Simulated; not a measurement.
# Ge (Fd-3m, 2 atoms in the cell): energy less the reference against strain, fitted and tested on a withheld row

System: Ge (Fd-3m, 2 atoms in the cell), 2 Ge in the cell. From the study “Ge (Fd-3m, 2 atoms in the cell): modes against biaxial strain in the (111) plane”.

Method: DFT r2SCAN, scalar-relativistic, plane waves, PAW; PAW set soft_1. Settings shared by all rows: cutoff 500 eV, 12×12×12 k-mesh, Gaussian occupations, smearing width 0.02 eV. At strain (%) 3 and 4 the gap on the mesh is under 0.05 eV, where mesh and smearing no longer suit, so these members are left out. The PAW files were made for PBE; the program adapts parts of them to the functional of the run, but their partial waves stay those of PBE, an approximation that was not tested in this session. Only the zone centre was solved, so an instability at another wavevector cannot show here. The k mesh is shifted off Γ, so the gap on the mesh misses a band edge that lies there.

Stress is positive in compression; energies are extrapolated to zero smearing, and E0 is that at rest; members with a gap under 0.05 eV are left out; the edges not held and the atoms are relaxed in each cell; all runs use 12×12×12 k points and Gaussian smearing of 0.02 eV.

Computed values, one withheld:

```csv
strain (%),energy less the reference (meV/atom)
-4,45.24
-3,24.84
-2,?
-1,2.64
0,0.00
1,2.46
2,9.62
```

Fit the rows given and predict the energy less the reference at strain = -2 %.

**Law.** Counted from rest, the energy starts with the square of the strain, and a cubic term holds the first anharmonic part. In symbols, E = c2 x² + c3 x³, x in %, with energy less the reference in meV/atom.

**Fit.** Least squares on 5 rows gives c2 = 2.5471 and c3 = -0.070244.

```
strain (%)  computed     fit  computed − fit
        -4     45.24  45.249          -0.009
        -3     24.84  24.820           0.020
        -1      2.64   2.617           0.023
         1      2.46   2.477          -0.017
         2      9.62   9.626          -0.006
```

The cubic term is negative, so stretching costs less than compression of the same size.

**Prediction.** At strain = -2 % the law predicts 10.750 meV/atom. The computed value is 10.78 meV/atom, 0.030 above the prediction. The row lies between fitted rows, so this is an interpolation. The miss is 1.8 times the rms residual of the fit, 0.016.

Wall times in the study that this comes from, which may hold more runs than are used here (r2SCAN, Ge, 2 atoms, k-mesh 12×12×12, cutoff 500 eV), all on 4 threads of Arm Neoverse V2, shared host:

| run | runs | wall time |
| --- | --- | --- |
| cell relaxation | 8 | 6.1 to 19 s each |
| DFPT phonons | 7 | 38 to 48 s each |

[Logs are printed without paths, hosts, clocks, repeated set-up lines and the standing remarks that a program may print on its own settings, such as how far it seeks lower states.]

[Hosts, paths, dates, database ids (printed as entryN), source tags and the programs' standing remarks are cut or masked in the printed files.]
